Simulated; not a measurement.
# Quasi-harmonic thermodynamics of BP (F-43m)

Wanted: α(T), C_P(T) and B(T) of BP in the quasi-harmonic approximation.

Experimental results on record:
- volume expansion coefficient 9.6 1e-6/K near room temperature (given in “Thermal expansion coefficients of high thermal conducting BAs and BP materials (three times its linear coefficient)”, 2019, arxiv:1906.04101)

Main program and level: unnamed code; DFT LDA, scalar-relativistic, plane waves, PAW.

**1. The structure**

It takes space group F-43m (No. 216, cubic). The conventional cell has a = 4.538 Å, b = 4.538 Å, c = 4.538 Å, α = 90.00°, β = 90.00°, γ = 90.00°. Nearest to B lie 4 P at 1.97 Å. Nearest to P lie 4 B at 1.97 Å. Farther neighbours are not listed.

**2. A first coarse run**

Before spending time, one coarse run tells the gap and the pressure of the starting cell.

File input.yaml:

```yaml
crystal:
  lattice:
    - [0.0, 2.269, 2.269]
    - [2.269, 0.0, 2.269]
    - [2.269, 2.269, 0.0]
  atoms:
    - { symbol: B, position: [0.0, 0.0, 0.0] }
    - { symbol: P, position: [0.25, 0.25, 0.25] }
kpoints:
  mp_grid: { grid: [6, 6, 6] }
hamiltonian:
  xc: lda
scf:
  occupations: { method: gaussian, width: 0.1 }
output:
  forces: true
  stress: true
  eigenvalues: true
```

Started as:

```console
> dft run input.yaml --threads 4 --pin off --max-ram 8192MiB --backend cpu --events-out ev --progress --plain --runs-dir out
```

Numbers of over 12 decimals in the logs are rounded to 6 here.

What it wrote:

```text
Engine: dft, aarch64-unknown-linux-gnu
Pseudopotentials: kind: paw
Pseudopotential: B, paw, valence charge 3, recommended cutoff 420 eV (normal), B.paw
Pseudopotential: P, paw, valence charge 5, recommended cutoff 420 eV (normal), P.paw
Functional definition: SPW92
  exchange = slater_x
  correlation = pw_c
Crystal: 2 atoms, lattice volume = 23.363 Å³
Basis set: ecut = 420 eV, 459 PW (Γ)
Bands: 8, of which v1, the nominal top of the filled ones, is band 4 counted from 1 (3 counted from 0)
Symmetry: 24 space group operations
Space group: F-43m (ITA 216), of the structure as read, at distance tolerance 2.9e-5 Å
k-points: 16 of 216 (time reversal used)
Non-local potential: B, projectors of the file, l = 0: 2, l = 1: 2, l = 2: 1
Non-local potential: P, projectors of the file, l = 0: 2, l = 1: 2, l = 2: 2
PAW form: soft (Blöchl's): semilocal exchange-correlation on the pseudo side does not see the compensation charge
PAW frozen core: B, regenerated for the run's functional, and the local potential with it (the file was generated under x = pbe(κ = 0.804, μ = 0.219515), c = pbe(β = 0.066725))
PAW frozen core: P, regenerated for the run's functional, and the local potential with it (the file was generated under x = pbe(κ = 0.804, μ = 0.219515), c = pbe(β = 0.066725))
PAW one-centre angular grid: B, 110 points (default); XC on 64 Gauss nodes
PAW one-centre angular grid: P, 110 points (default); XC on 64 Gauss nodes
Initial density: superposition of atomic densities (neutral atoms: chi_scale 0, normalization atom), corrected by the library's trained network
Initial wavefunctions: pseudopotential atomic-orbital guess
Functional: x = slater, c = lda
SCF iter   1: F=—  HF=-876.609455 eV  |F-HF|=—  |Δ(HF+E_count)|=         —  Δρ=5.20e-3  dr2=5.15e-3  ethr=1.77e-3  ⟨swp⟩=6.1  Hψ=1147  notcnv=0
preconditioner: auto → none  [insulator: Δε(μ)=1.293 eV  Ē_g=12.703 eV  σ=0.100 eV  W_gap=1.00  n_scr=0 (ndim 8)  ℏωp=21.7 eV  f_vac=0.000  D(μ)=0.00/eV (n_scr^D=0)  ε∞_Penn≈3.9]
SCF iter   2: F=—  HF=-876.608429 eV  |F-HF|=—  |Δ(HF+E_count)|=   1.03e-3  Δρ=2.38e-3  dr2=9.08e-4  ethr=6.44e-5  ⟨swp⟩=1.9  Hψ=301  notcnv=0
SCF iter   3: F=—  HF=-876.608201 eV  |F-HF|=—  |Δ(HF+E_count)|=   2.29e-4  Δρ=1.09e-3  dr2=1.27e-4  ethr=1.13e-5  ⟨swp⟩=2.1  Hψ=183  notcnv=0
SCF iter   4: F=—  HF=-876.608181 eV  |F-HF|=—  |Δ(HF+E_count)|=   1.99e-5  Δρ=2.25e-4  dr2=8.62e-6  ethr=1.59e-6  ⟨swp⟩=1.1  Hψ=133  notcnv=0
SCF iter   5: F=—  HF=-876.608180 eV  |F-HF|=—  |Δ(HF+E_count)|=   9.89e-7  Δρ=2.32e-5  dr2=1.37e-7  ethr=1.08e-7  ⟨swp⟩=2.1  Hψ=189  notcnv=0
SCF iter   6: F=-876.608180 eV  HF=-876.608180 eV  |F-HF|=2.21e-10  |Δ(HF+E_count)|=   3.33e-8  Δρ=1.58e-6  dr2=4.34e-10  ethr=1.25e-9  ⟨swp⟩=5.9  Hψ=672  notcnv=0
SCF 1 converged in 6 iterations: F = -876.608180 eV  dr2 = 4.34e-10
  greatest PAW one-centre occupation: 0.770 electrons in one spin orbital (limit 2), on the P atom at site 1 (counted from 0), in its partial waves of l = 0
SCF converged after 6 iterations
Free energy (F): -876.608180 eV
Harris-Foulkes:  -876.608180 eV  (|F-HF|=2.21e-10)
Internal energy: -876.608180 eV  (E = F + TS)
E sigma→0 (E₀):  -876.608180 eV
Fermi energy:    9.710474 eV
--- Per-component energies (eV) ---
  E_band       = 20.796327
  E_kinetic    = 122.135152
  E_local      = -70.189103  (includes V_loc(G=0)·N_el)
  E_nonlocal   = 46.860858
  E_hartree    = 17.003954
  E_xc         = -94.421369
  E_vxc        = -100.573408  (∫ρ·V_xc dr)
  E_paw        = -612.669339  (= ΣΔE_a)
  E_vpaw       = -11.445070  (= ΣTr[D̂ρ^β])
  E_aug_tail   = -0.000000  (compensation charges beyond the density's cutoff)
  E_ewald      = -285.491518
  E_core_change = 0.163186  (= ΣΔE_core)
  E_smearing   = -0.000000  (= −TS)
  E_closure    = -0.000000  (closes the sum)
  Σ components = -876.608180   (vs F -876.608180, Δ=0.00e0)
--- Forces (eV/Å), atoms counted from 1 ---
  atom   1  B      0.00000000    -0.00000000     0.00000000
  atom   2  P     -0.00000000     0.00000000    -0.00000000
  max |Σ_I F_I| component: 4.81e-16 eV/Å
--- Stress (GPa, compression-positive) ---
       -5.108033       0.000000       0.000000
        0.000000      -5.108033       0.000000
        0.000000       0.000000      -5.108033
  P = ⅓ Tr σ = -5.1080 GPa (-51.080 kbar)
--- Band table (eV; the first three rows and the last of 16) ---
  k-point 0: bands = ["-6.3364", "9.0617", "9.0617", "9.0617", "12.4351", "12.4351", "12.4351", "16.4115"]
  k-point 1: bands = ["-5.8395", "6.2423", "8.3998", "8.3998", "13.0387", "13.3316", "13.3316", "17.6557"]
  k-point 2: bands = ["-4.4232", "2.3567", "7.6008", "7.6008", "12.9314", "13.8740", "13.8740", "18.9818"]
  k-point 15: bands = ["-1.3064", "0.9470", "3.7549", "3.8689", "12.8327", "13.4082", "18.1014", "18.7152"]
```

It took 3.3 s on 4 threads of Arm Neoverse V1, shared host; peak memory 0.3 GiB; 1.2 s of CPU time.

In the SCF lines HF is the Harris–Foulkes energy and dr2 the Hartree energy of the density residual, in eV; the loop may stop once dr2 is under the threshold and the program's other checks hold. Hψ counts applications of the Hamiltonian.

A gap read on the k-mesh alone can miss the band edges.

Numbers from this step:

```yaml
pressure: -5.108 GPa
gap_on_the_k_mesh: 1.298 eV
volume_per_atom: 11.68 Å³
```

The start is under -5.1 GPa at this level and looks like an insulator or semiconductor on this mesh.

**3. Finding the static equilibrium**

Phonons are second derivatives about a minimum, so cell and atoms are relaxed first, inside the symmetry of the start.

input.yaml, the sections that differ from step 2:

```yaml
kpoints:
  mp_grid: { grid: [10, 10, 10] }
scf:
  occupations: { method: gaussian, width: 0.02 }
output:
  forces: true
  stress: true
  eigenvalues: true
  write_density: true
  write_potential: true
  elf: true
  volumetric_format: npy
relax:
  adjacent_minimum: "off"
  f_tol: 0.005
  max_steps: 80
  cell: { stress_tol: 0.05 }
# crystal, hamiltonian: as in step 2
```

What it wrote:

```text
[...]
Crystal: 2 atoms, lattice volume = 23.363 Å³
Basis set: ecut = 420 eV, 459 PW (Γ)
Bands: 8, of which v1, the nominal top of the filled ones, is band 4 counted from 1 (3 counted from 0)
Symmetry: 24 space group operations
[...]
k-points: 47 of 1000 (time reversal used)
[...]
SCF iter   1: F=—  HF=-876.626741 eV  |F-HF|=—  |Δ(HF+E_count)|=         —  Δρ=5.33e-3  dr2=5.44e-3  ethr=1.77e-3  ⟨swp⟩=6.2  Hψ=3527  notcnv=0
[...]
SCF iter   6: F=-876.625534 eV  HF=-876.625534 eV  |F-HF|=5.36e-10  |Δ(HF+E_count)|=   6.76e-8  Δρ=2.58e-6  dr2=1.17e-9  ethr=1.25e-9  ⟨swp⟩=9.4  Hψ=2669  notcnv=0
SCF 1 converged in 6 iterations: F = -876.625534 eV  dr2 = 1.17e-9
[...]
relax step   1: F+E_penalty+E_count = -876.62553353 eV  Δ(F+E_penalty+E_count) = +0.000e0 eV  max|allowed force component| = 4.071e-16 eV/Å  Δτ_max = 0.0000 Å  P = -5.226 GPa  Ω = 23.363 Å³  (6 SCF iters, dr2 threshold 1.00e-7 eV, accepted)
Crystal: 2 atoms, lattice volume = 22.957 Å³
[...]
iter 1 solved again at ethr=3.88e-5 eV; its pass at ethr=3.10e-3 eV (dr2=3.11e-3 eV) is discarded
[...]
SCF iter   5: F=-876.635652 eV  HF=-876.635652 eV  |F-HF|=5.23e-12  |Δ(HF+E_count)|=   3.16e-8  Δρ=1.40e-6  dr2=1.76e-10  ethr=2.50e-9  ⟨swp⟩=9.4  Hψ=2602  notcnv=0
SCF 2 converged in 5 iterations: F = -876.635652 eV  dr2 = 1.76e-10
[...]
relax step   2: F+E_penalty+E_count = -876.63565237 eV  Δ(F+E_penalty+E_count) = -1.012e-2 eV  max|allowed force component| = 1.388e-16 eV/Å  Δτ_max = 0.0000 Å  P = -2.379 GPa  Ω = 22.957 Å³  energy of the carried Pulay correction = +4.209e-4 eV  (5 SCF iters, dr2 threshold 2.00e-7 eV, accepted)
Crystal: 2 atoms, lattice volume = 22.628 Å³
[...]
SCF iter   4: F=-876.638358 eV  HF=-876.638358 eV  |F-HF|=2.51e-8  |Δ(HF+E_count)|=   3.26e-6  Δρ=3.96e-5  dr2=1.82e-7  ethr=2.50e-9  ⟨swp⟩=8.5  Hψ=2963  notcnv=0
SCF 3 converged in 4 iterations: F = -876.638358 eV  dr2 = 1.82e-7
[...]
relax step   3: F+E_penalty+E_count = -876.63835770 eV  Δ(F+E_penalty+E_count) = -2.705e-3 eV  max|allowed force component| = 4.626e-17 eV/Å  Δτ_max = 0.0000 Å  P = +0.108 GPa  Ω = 22.628 Å³  energy of the carried Pulay correction = +7.669e-4 eV  (4 SCF iters, dr2 threshold 2.00e-7 eV, accepted)
[...]
relax step   4: F+E_penalty+E_count = -876.63834777 eV  Δ(F+E_penalty+E_count) = +9.922e-6 eV  max|allowed force component| = 1.110e-16 eV/Å  Δτ_max = 0.0000 Å  P = +0.001 GPa  Ω = 22.642 Å³  energy of the carried Pulay correction = +7.523e-4 eV  (3 SCF iters, dr2 threshold 2.94e-8 eV, accepted)
[...]
SCF iter   1: F=—  HF=-876.637669 eV  |F-HF|=—  |Δ(HF+E_count)|=         —  Δρ=6.97e-5  dr2=1.31e-7  ethr=1.67e-6  ⟨swp⟩=2.2  Hψ=4512  notcnv=0
eigensolver tolerance schedule: the retry pair's looser diagonalisation over-reported the residual by 1017.11 of it (diagonalisation noise at 1.21 of the residual, at the tolerance the schedule requests for it); recorded, not acted on — ethr = c·dr2/N_el stays at c = 1.0e-1
[...]
SCF iter   2: F=—  HF=-876.637671 eV  |F-HF|=—  |Δ(HF+E_count)|=   1.58e-6  Δρ=3.52e-5  dr2=3.16e-8  ethr=1.64e-9  ⟨swp⟩=2.1  Hψ=589  notcnv=0
[...]
SCF iter   5: F=-876.637671 eV  HF=-876.637671 eV  |F-HF|=3.18e-12  |Δ(HF+E_count)|=  1.66e-11  Δρ=1.32e-7  dr2=4.44e-12  ethr=1.00e-12  ⟨swp⟩=6.8  Hψ=2005  notcnv=0
SCF 5 converged in 5 iterations: F = -876.637671 eV  dr2 = 4.44e-12
relax step   5: F+E_penalty+E_count = -876.63767114 eV  Δ(F+E_penalty+E_count) = +6.766e-4 eV  max|allowed force component| = 1.110e-16 eV/Å  Δτ_max = 0.0000 Å  P = -0.038 GPa  Ω = 22.642 Å³  stress off target by 3.76e-2 GPa  SCF on the basis re-selected at this cell (its energy is not comparable with the rows above)  (5 SCF iters)
basis re-selected at this cell: Δ(F+E_penalty+E_count) = +6.766e-4 eV, ΔP = -0.039 GPa vs the last step (what re-selecting the basis moved, of the pressure what is left beyond the Pulay correction that the steps carried, after the strain that the cell walked since its last selection, with what the two solves' SCF thresholds leave and, on support functions, any second-order correction that the steps lacked; it is no m [...]
SCF converged after 5 iterations
Free energy (F): -876.637671 eV
[...]
Internal energy: -876.637671 eV  (E = F + TS)
E sigma→0 (E₀):  -876.637671 eV
Fermi energy:    10.061154 eV
[...]
--- Stress (GPa, compression-positive) ---
       -0.037579      -0.000000      -0.000000
       -0.000000      -0.037579       0.000000
        0.000000       0.000000      -0.037579
  P = ⅓ Tr σ = -0.0376 GPa (-0.376 kbar)
--- Band table (eV; the first three rows and the last of 47) ---
[...]
--- Relaxed structure (4 steps of the walk, 4 accepted, 1 SCFs on fresh bases) ---
  F+E_penalty+E_count = -876.63767114 eV   max|allowed force component| = 1.110e-16 eV/Å   (the final SCF, on the basis selected at the relaxed cell)
  cell:  # Å, volume = 22.6417 Å³
    - [0, 2.245397, 2.245397]
    - [2.245397, 0, 2.245397]
    - [2.245397, 2.245397, 0]
  atoms:
    - { symbol: B, position: [0, 0, 0] }
    - { symbol: P, position: [0.25, 0.25, 0.25] }
```

It took 2.3 s on 4 threads; peak memory 0.33 GiB.

The steps of the relaxation:

```csv
step,energy less that of the first step (eV),largest force component (eV/Å),pressure (GPa),volume (Å³)
1,0.0000,0.0000,-5.23,23.36
2,-0.0101,0.0000,-2.38,22.96
3,-0.0128,0.0000,0.11,22.63
4,-0.0128,0.0000,0.00,22.64
5*,-0.0121,0.0000,-0.04,22.64
```

Relaxation steps marked * repeat the geometry before them on a plane-wave basis chosen anew for their cell, so energy and pressure can jump there.

The run keeps the 24 symmetry operations that it works with, so distortions that break them were not tested.

```csv
"conventional cell, symmetrised",before,after,change
a (Å),4.538,4.491,-1.0 %
b (Å),4.538,4.491,-1.0 %
c (Å),4.538,4.491,-1.0 %
volume (Å³/atom),11.68,11.32,-3.1 %
```

The relaxed structure:

```xyz
2
Lattice="0.0000 2.2454 2.2454 2.2454 0.0000 2.2454 2.2454 2.2454 0.0000" Properties=species:S:1:pos:R:3 pbc="T T T"
B     0.0000    0.0000    0.0000
P     1.1227    1.1227    1.1227
```

Numbers from this step:

| Item | Value |
| --- | --- |
| pressure | -0.03758 GPa |
| gap on the k-mesh | 1.151 eV |
| volume per atom | 11.32 Å³ |

Electrostatic potential energy in the ac plane of a cell with a along [110], b along [-110] and c along [001] of the cube at fractional y = 0.000, with atoms of B and P within 0.2 Å of it. With pseudopotentials it is smooth inside the atoms' cores, unlike the true potential.

Ten even steps from '_' (-59 eV) to '@' (13 eV), each cell a mean:
```
..++%%%%####%%##::..++%%%%####%%##::
**%%##==..::**%%##**%%##==..::**%%##
@@@@**..____==%%@@@@@@**..____==%%@@
@@@@**::____==%%@@@@@@**::____==%%@@
@@@@%%**==++##@@@@@@@@%%**==++##@@@@
@@@@@@@@%%%%@@@@@@@@@@@@@@%%%%@@@@@@
@@@@@@@@@@@@@@@@@@@@@@@@@@@@@@@@@@@@
@@@@@@@@@@@@@@@@@@@@@@@@@@@@@@@@@@@@
@@@@@@@@@@@@@@@@@@@@@@@@@@@@@@@@@@@@
%%@@@@@@@@@@@@@@%%%%@@@@@@@@@@@@@@%%
==##@@@@@@@@@@%%++==##@@@@@@@@@@%%++
__==%%@@@@@@@@**..__==%%@@@@@@@@**..
```
Columns run along a (6.4 Å; values clipped at the 3rd and 97th percentile), rows up along c (4.5 Å), edges of the conventional cell, whose origin can differ from the input's. Atoms in or near the plane, at fractional coordinates: B at (0.50, 0.00), B at (0.00, 0.00), P at (0.75, 0.75), P at (0.25, 0.75).

Valence density in the ac plane of a cell with a along [110], b along [-110] and c along [001] of the cube at fractional y = 0.000, with atoms of B and P within 0.2 Å of it. It is the smooth field of the valence electrons, not physical close to the nuclei.

Values in e/Å³, 7 rows by 16 columns, each cell a mean:
```
0.65 0.82 0.82 0.68 0.62 0.78 0.84 0.74 0.65 0.82 0.82 0.68 0.62 0.78 0.84 0.74
0.36 0.53 0.75 0.36 0.19 0.66 0.65 0.41 0.36 0.53 0.75 0.36 0.19 0.66 0.65 0.41
0.11 0.21 0.43 0.54 0.54 0.50 0.29 0.14 0.11 0.21 0.43 0.54 0.54 0.50 0.29 0.14
0.06 0.09 0.16 0.25 0.28 0.20 0.11 0.07 0.06 0.09 0.16 0.25 0.28 0.20 0.11 0.07
0.13 0.11 0.08 0.07 0.07 0.07 0.10 0.12 0.13 0.11 0.08 0.07 0.07 0.07 0.10 0.12
0.43 0.29 0.14 0.07 0.06 0.10 0.22 0.38 0.43 0.29 0.14 0.07 0.06 0.10 0.22 0.38
0.54 0.59 0.36 0.22 0.20 0.29 0.50 0.60 0.54 0.59 0.36 0.22 0.20 0.29 0.50 0.60
```
Columns run along a (6.4 Å), rows up along c (4.5 Å), edges of the conventional cell, whose origin can differ from the input's. Atoms in or near the plane, at fractional coordinates: B at (0.50, 0.00), B at (0.00, 0.00), P at (0.75, 0.75), P at (0.25, 0.75).

ELF in the ac plane of a cell with a along [110], b along [-110] and c along [001] of the cube at fractional y = 0.000, with atoms of B and P within 0.2 Å of it. It is the smooth field of the valence electrons, not physical close to the nuclei.

Values, 7 rows by 16 columns, each cell a mean:
```
0.34 0.76 0.91 0.73 0.62 0.87 0.87 0.51 0.34 0.76 0.91 0.73 0.62 0.87 0.87 0.51
0.54 0.76 0.73 0.18 0.05 0.53 0.81 0.63 0.54 0.76 0.73 0.18 0.05 0.53 0.81 0.63
0.14 0.33 0.50 0.44 0.42 0.49 0.43 0.20 0.14 0.33 0.50 0.44 0.42 0.49 0.43 0.20
0.04 0.08 0.23 0.41 0.45 0.31 0.13 0.05 0.04 0.08 0.23 0.41 0.45 0.31 0.13 0.05
0.18 0.12 0.06 0.05 0.05 0.05 0.09 0.16 0.18 0.12 0.06 0.05 0.05 0.05 0.09 0.16
0.54 0.41 0.19 0.05 0.04 0.12 0.32 0.50 0.54 0.41 0.19 0.05 0.04 0.12 0.32 0.50
0.16 0.40 0.53 0.39 0.34 0.48 0.50 0.23 0.16 0.40 0.53 0.39 0.34 0.48 0.50 0.23
```
Columns run along a (6.4 Å), rows up along c (4.5 Å), edges of the conventional cell, whose origin can differ from the input's. Atoms in or near the plane, at fractional coordinates: B at (0.50, 0.00), B at (0.00, 0.00), P at (0.75, 0.75), P at (0.25, 0.75).

The relaxation ends with a pressure of -0.04 GPa.

**4. Relaxing to small residual forces and stress**

The relaxation is repeated with tighter thresholds on force and stress, since phonons are sensitive to what is left; a change of mesh or smearing in the input moves the cell too.

File input.yaml:

```yaml
crystal:
  lattice:
    - [0.0, 2.2453968284, 2.2453968284]
    - [2.2453968284, 0.0, 2.2453968284]
    - [2.2453968284, 2.2453968284, 0.0]
  atoms:
    - { symbol: B, position: [0.0, 0.0, 0.0] }
    - { symbol: P, position: [0.25, 0.25, 0.25] }
kpoints:
  mp_grid: { grid: [12, 12, 12] }
hamiltonian:
  xc: lda
scf:
  occupations: { method: fixed }
output:
  forces: true
  stress: true
  eigenvalues: true
relax:
  adjacent_minimum: "off"
  f_tol: 0.001
  max_steps: 60
  cell: { stress_tol: 0.01 }
```

What it wrote:

```text
[...]
Crystal: 2 atoms, lattice volume = 22.642 Å³
Basis set: ecut = 420 eV, 459 PW (Γ)
Bands: 8, of which v1, the nominal top of the filled ones, is band 4 counted from 1 (3 counted from 0)
Symmetry: 24 space group operations
[...]
k-points: 72 of 1728 (time reversal used)
[...]
0.000000       0.000000       0.001498
  P = ⅓ Tr σ = 0.0015 GPa (0.015 kbar)
--- Band table (eV; the first three rows and the last of 72) ---
[...]
--- Relaxed structure (3 steps of the walk, 3 accepted, 1 SCFs on fresh bases) ---
[...]
cell:  # Å, volume = 22.6363 Å³
    - [0, 2.245219, 2.245219]
    - [2.245219, 0, 2.245219]
    - [2.245219, 2.245219, 0]
  atoms:
    - { symbol: B, position: [0, 0, 0] }
    - { symbol: P, position: [0.25, 0.25, 0.25] }
[key lines of the parts left out:]
SCF converged after 5 iterations
Free energy (F): -876.637968 eV
Fermi energy:    9.488889 eV
```

Wall time 2.3 s (4 threads); peak memory 0.34 GiB.

Little changed from the start: no atom moved by 0.005 Å and no cell edge by 0.1 %.

Numbers from this step:

```yaml
pressure: 0.001498 GPa
gap_on_the_k_mesh: 1.145 eV
```

The residual pressure is 0.0015 GPa, small enough for phonons.

(Part 1 of 3 ends here.)

[Logs are printed without paths, hosts, clocks, repeated set-up lines and the standing remarks that a program may print on its own settings, such as how far it seeks lower states.]

[Hosts, paths, dates, database ids (printed as entryN), source tags and the programs' standing remarks are cut or masked in the printed files.]

[A step with changed settings may run another functional than the one named; its input shows which.]

[Pressures of single members of a volume series are the stress at the run's cutoff; with an incomplete basis they can lie off −dE/dV of the same runs, and they are not shown converged.]
